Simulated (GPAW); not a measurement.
# AlCr2: which magnetic order is lowest, part 2 of 2

Wanted: the moments of AlCr2 and the energy of each order that was tried.

GPAW 26.7.0; PBE; plane waves with GPAW's PAW setups, scalar-relativistic.

So far. Step 2 (Start 1: ferro ++): After 16 cycles the seed has died away: no moment is left.

### Step 3. Run 2 (antiferro +-)

An opposed order shows whether the pairs that it reverses prefer unlike signs.

File order2.py:

```python
import json
import numpy as np
from ase import Atoms
from ase.parallel import paropen, parprint
from gpaw import GPAW

atoms = Atoms(['Al', 'Cr', 'Cr'],
    cell=[[-1.46538967, 1.46538967, 4.31284226],
         [1.46538967, -1.46538967, 4.31284226],
         [1.46538967, 1.46538967, -4.31284226]],
    scaled_positions=[[0.0, 0.0, 0.0],
         [0.31549273, 0.31549273, 0.0],
         [0.68450727, 0.68450727, 0.0]],
    pbc=True,
    magmoms=[0.0, 2.5, -2.5])
atoms.calc = GPAW(mode={'name': 'pw', 'ecut': 550},
    xc='PBE',
    kpts={'size': (14, 14, 14), 'gamma': True},
    occupations={'name': 'fermi-dirac', 'width': 0.05},
    convergence={'density': 1e-05, 'energy': 1e-05},
    maxiter=200,
    symmetry={'tolerance': 1e-4},
    txt='order2.txt')
e = atoms.get_potential_energy(force_consistent=True)
res = {'free_energy': e, 'energy_sigma0': atoms.get_potential_energy(), 'fermi_energy': atoms.calc.get_fermi_level()}
res['moments'] = atoms.get_magnetic_moments().tolist()
res['total'] = atoms.get_magnetic_moment()
parprint('site moments (muB):', np.round(res['moments'], 3))
parprint(f"total moment: {res['total']:.3f} muB")
parprint(f'free energy: {e:.6f} eV')
atoms.calc.write('order2.gpw')
with paropen('results.json', 'w') as f:
    json.dump(res, f)
```

Launch:

```console
> OMP_NUM_THREADS=1 mpirun -n 4 gpaw python order2.py > order2.log
```

Numbers of over 12 decimals in the logs are rounded to 6 here.

Output:

```text
UserWarning: The angles between your unit-cell vectors are 144.3, 144.3 and 51.3 degrees.  Results may be wrong!  Please Niggli-reduce your unit-cell so that the angles are closer to 90 degrees:

  from ase.build import niggli_reduce
  niggli_reduce(atoms)

UserWarning: The angles between your unit-cell vectors are 144.3, 144.3 and 51.3 degrees.  Results may be wrong!  Please Niggli-reduce your unit-cell so that the angles are closer to 90 degrees:

  from ase.build import niggli_reduce
  niggli_reduce(atoms)

UserWarning: The angles between your unit-cell vectors are 144.3, 144.3 and 51.3 degrees.  Results may be wrong!  Please Niggli-reduce your unit-cell so that the angles are closer to 90 degrees:

  from ase.build import niggli_reduce
  niggli_reduce(atoms)

UserWarning: The angles between your unit-cell vectors are 144.3, 144.3 and 51.3 degrees.  Results may be wrong!  Please Niggli-reduce your unit-cell so that the angles are closer to 90 degrees:

  from ase.build import niggli_reduce
  niggli_reduce(atoms)

site moments (muB): [-0. -0.  0.]
total moment: -0.000 muB
free energy: -22.925626 eV

--- order2.txt ---
Input parameters:
  mode=PW(ecut=550),
  convergence={'density': 1e-05, 'energy': 1e-05},
  kpts=MonkhorstPack(size=(14, 14, 14), gamma=True),
  maxiter=200,
  occupations=Occupations(name='fermi-dirac', width=0.05),
  symmetry=Symmetry(tolerance=0.0001),
  xc=XC(name='PBE')

Diagonalizing LCAO Hamiltonian
Converting LCAO to pw mode

       Cr

       Cr

       Al

Atoms  # Å, Bohr magnetons
|   | symbol |         x |         y |        z |    initial magnetic moments |
|---|--------|-----------|-----------|----------|-----------------------------|
| 0 |     Al |  0.000000 |  0.000000 | 0.000000 | ( 0.0000,  0.0000,  0.0000) |
| 1 |     Cr |  0.000000 | -0.000000 | 2.721341 | ( 0.0000,  0.0000,  2.5000) |
| 2 |     Cr | -0.000000 |  0.000000 | 5.904344 | ( 0.0000,  0.0000, -2.5000) |

Unit cell  # Å
| periodic |         x |         y |         z |  lengths |     angles |
|----------|-----------|-----------|-----------|----------|------------|
|      yes | -1.465390 |  1.465390 |  4.312842 | 4.784908 | 144.332941 |
|      yes |  1.465390 | -1.465390 |  4.312842 | 4.784908 | 144.332941 |
|      yes |  1.465390 |  1.465390 | -4.312842 | 4.784908 |  51.329719 |

Number of symmetries: 8

BZ-sampling:
  Number of BZ points: 2744
  Number of IBZ points: 244

  Monkhorst-Pack size: [14, 14, 14]
  Monkhorst-Pack shift: [0.035714, 0.035714, 0.035714]

Plane wave coefficients: 1105
Cutoff: 550.0 eV

Spin-components: 2 (collinear spins)
Bands:           13
Projectors:      17
Spin-degeneracy: 1
Datatype:        complex128

Parallelization:
  kpt:    4
  domain: 1
  band:   1

Density:
  Valence electrons: 15.0
  Components: 2
  Grid points: [27 27 27]
  Charge: 0.0  # |e|

Potential:
  Grid points: [27 27 27]

[... setups left out ...]
Reference energy: -63768.178164  # eV

eigensolver:
  PPCG
  Converge bands: occupied
  niter=2

density mixing:
  MSR1-Mixer
  Pratt-step length: 0.05
  Maximum mixing coefficient: 0.75
  Old densities: 10
  SVD Regularization: 0.005
  Good broyden scale: 1.0
  Trust region scale: 1.0
  Backstep threshold: 4.0
  History deletion threshold: 6.0
  Fourier metric: weight=20.0, sigma=0.015

occupation numbers:
  Fermi-Dirac:
    width: 0.0500  # eV

poisson solver:
  ecut: 4400.0  # eV

xc functional:
  name: PBE with 2 nearest neighbor stencil

convergence criteria:
- Maximum integral of absolute [dens]ity change: 1e-05 electrons / valence electron
- Maximum [total energy] change in last 3 cyles: 1e-05 eV / valence electron
- Maximum integral of absolute [eigenst]ate change: 4e-08 eV^2 / valence electron
maximum number of iterations: 200

SCF iterations
|iter     |      energy | eigst |  dens |  magmom |
|---------|-------------|-------|-------|---------|
|iter:   1|  -23.482756 | +0.24 |       |  +0.0000|
|iter:   2|  -23.290780 | -1.22 | -0.78 |  +0.0000|
|iter:   3|  -22.813382 | -0.53 | -0.83 |  -0.0000|
|iter:   4|  -22.827282 | -1.29 | -1.19 |  -0.0000|
|iter:   5|  -22.860753 | -1.70 | -1.34 |  +0.0000|
|iter:   6|  -22.876626 | -1.83 | -1.49 |  -0.0000|
|iter:   7|  -22.893418 | -2.27 | -1.71 |  +0.0000|
|iter:   8|  -22.903366 | -2.42 | -1.91 |  -0.0000|
|iter:   9|  -22.909499 | -2.38 | -2.10 |  +0.0000|
|iter:  10|  -22.912912 | -2.37 | -2.27 |  -0.0000|
|iter:  11|  -22.913894 | -2.91 | -2.58 |  +0.0000|
|iter:  12|  -22.913951 | -3.95 | -2.75 |  -0.0000|
|iter:  13|  -22.914030c| -4.15 | -2.77 |  +0.0000|
|iter:  14|  -22.914161 | -4.23 | -2.84 |  +0.0000|
|iter:  15|  -22.914160c| -4.85 | -2.68 |  -0.0000|
|iter:  16|  -22.914229c| -4.33 | -3.19 |  -0.0000|
|iter:  17|  -22.914274c| -4.30 | -3.24 |  -0.0000|
|iter:  18|  -22.914292c| -4.57 | -3.51 |  -0.0000|
|iter:  19|  -22.914295c| -4.99 | -4.04 |  -0.0000|
|iter:  20|  -22.914295c| -5.69 | -4.46 |  -0.0000|
|iter:  21|  -22.914296c| -6.57 | -4.58 |  -0.0000|
|iter:  22|  -22.914296c| -7.04 | -4.92 |  -0.0000|
|iter:  23|  -22.914296c| -7.32 | -5.12c|  -0.0000|
|iter:  24|  -22.914296c| -7.87c| -5.36c|  -0.0000|

Converged in 24 steps
Energy contributions relative to reference atoms: (reference = -63768.178164)

Energy contributions:
  Kinetic:         -17.201833
  Coulomb:           9.403367
  Zero:              0.403337
  External:          0.000000
  Xc:              -15.507837
  Entropy:          -0.022661
  Spinorbit:         0.000000
  ----------------------------
  Free energy:     -22.925626
  Extrapolated:    -22.914296

dipole moment: (-9.706181, -9.706181, 13.823757)  # |e|*Ang

Total magnetic moment: (0.000000, 0.000000, -0.000001)

Local magnetic moments
|        x |        y |         z |
|----------|----------|-----------|
| 0.000000 | 0.000000 | -0.000000 |  # Al   0
| 0.000000 | 0.000000 | -0.000013 |  # Cr   1
| 0.000000 | 0.000000 |  0.000012 |  # Cr   2

Fermi level: 9.983
Eigenvalues  # (at kpt = [0.000, 0.000, 0.000])
| band index |      eig [eV] | occ [0-1] |      eig [eV] | occ [0-1] |
|------------|---------------|-----------|---------------|-----------|
|          0 |         0.467 |     1.000 |         0.467 |     1.000 |
|          1 |         6.052 |     1.000 |         6.052 |     1.000 |
|          2 |         6.717 |     1.000 |         6.717 |     1.000 |
|          3 |         7.760 |     1.000 |         7.760 |     1.000 |
|          4 |         9.319 |     1.000 |         9.319 |     1.000 |
|          5 |         9.943 |     0.687 |         9.943 |     0.687 |
|          6 |         9.943 |     0.687 |         9.943 |     0.687 |
|          7 |        10.165 |     0.025 |        10.165 |     0.025 |
|          8 |        10.165 |     0.025 |        10.165 |     0.025 |
|          9 |        10.271 |     0.003 |        10.271 |     0.003 |
|         10 |        12.265 |     0.000 |        12.265 |     0.000 |
|         11 |        12.381 |     0.000 |        12.381 |     0.000 |
|         12 |        13.603 |     0.000 |        13.603 |     0.000 |

No gap
No difference between direct/indirect transitions
```

Hardware: 4 MPI ranks of Arm Neoverse V1, shared host.

The spin moment in the augmentation sphere vanishes on all atoms.

This step gave:

| Item | Value |
| --- | --- |
| final state | non-magnetic |

It ends in the same state without moments as the first start; the 9.1e-7 meV between them is numerical noise.

### Step 4. Run 3 (no spin polarisation)

This run holds no moments, which gives a state to set the others against.

nospin.py is the script of step 3 with these lines changed:

```diff
@@ -13,4 +13,3 @@
          [0.68450727, 0.68450727, 0.0]],
-    pbc=True,
-    magmoms=[0.0, 2.5, -2.5])
+    pbc=True)
 atoms.calc = GPAW(mode={'name': 'pw', 'ecut': 550},
@@ -22,11 +21,7 @@
     symmetry={'tolerance': 1e-4},
-    txt='order2.txt')
+    txt='nospin.txt')
 e = atoms.get_potential_energy(force_consistent=True)
 res = {'free_energy': e, 'energy_sigma0': atoms.get_potential_energy(), 'fermi_energy': atoms.calc.get_fermi_level()}
-res['moments'] = atoms.get_magnetic_moments().tolist()
-res['total'] = atoms.get_magnetic_moment()
-parprint('site moments (muB):', np.round(res['moments'], 3))
-parprint(f"total moment: {res['total']:.3f} muB")
 parprint(f'free energy: {e:.6f} eV')
-atoms.calc.write('order2.gpw')
+atoms.calc.write('nospin.gpw')
 with paropen('results.json', 'w') as f:
```

Launch:

```console
> OMP_NUM_THREADS=1 mpirun -n 4 gpaw python nospin.py > nospin.log
```

Output:

```text
UserWarning: The angles between your unit-cell vectors are 144.3, 144.3 and 51.3 degrees.  Results may be wrong!  Please Niggli-reduce your unit-cell so that the angles are closer to 90 degrees:

  from ase.build import niggli_reduce
  niggli_reduce(atoms)

[...]
|------------|---------------|-----------|
|          0 |         0.467 |     2.000 |
|          1 |         6.052 |     2.000 |
|          2 |         6.717 |     2.000 |
|          3 |         7.760 |     2.000 |
|          4 |         9.319 |     2.000 |
[...]
|          9 |        10.271 |     0.006 |
|         10 |        12.265 |     0.000 |
|         11 |        12.381 |     0.000 |
|         12 |        13.603 |     0.000 |

No gap
No difference between direct/indirect transitions

[key lines of the parts left out:]
Free energy:     -22.925626
Converged in 16 steps
dipole moment: (-9.706183, -9.706183, 13.823762)  # |e|*Ang
Fermi level: 9.983
```

This step gave:

```yaml
final_state: non-magnetic (no spin polarisation)
```

It ends in the same state without moments as the first start; the 1.5e-7 meV between them is numerical noise.

### Step 5. The states side by side

These are free energies at a smearing of 0.05 eV, so its entropy term is in the differences. They are divided by the number of seeded atoms, so that cells of unlike size compare.

Orders:

```tsv
start	final state	typed order kept	energy over the lowest (meV a seeded atom)	largest site moment (μB)	net moment (μB a primitive cell)	mesh matched
ferro ++	non-magnetic	no	0	0	0	yes
antiferro +-	non-magnetic	no	0	0	0	yes
no spin polarisation	non-magnetic	-	0	0	0	yes
```

### Step 6. Results

```
lowest state found  : non-magnetic (typed ferro ++)
largest site moment : 0 μB
```

In words: The lowest state carries no moment above 0.15 μB, and no start kept one. This is the lowest of 3 finished starts, no proof of the ground state.

[Logs and program files are shortened in this print: banners, set-up blocks, solver, clock and traceback lines can be left out without a mark of their own.]

[Logs are printed without paths, hosts, clocks, repeated set-up lines and the standing remarks that a program may print on its own settings, such as how far it seeks lower states.]

[Hosts, paths, dates, database ids (printed as entryN), source tags and the programs' standing remarks are cut or masked in the printed files.]

[Where a cell is said to come from a database of computed structures, the database is the Materials Project.]
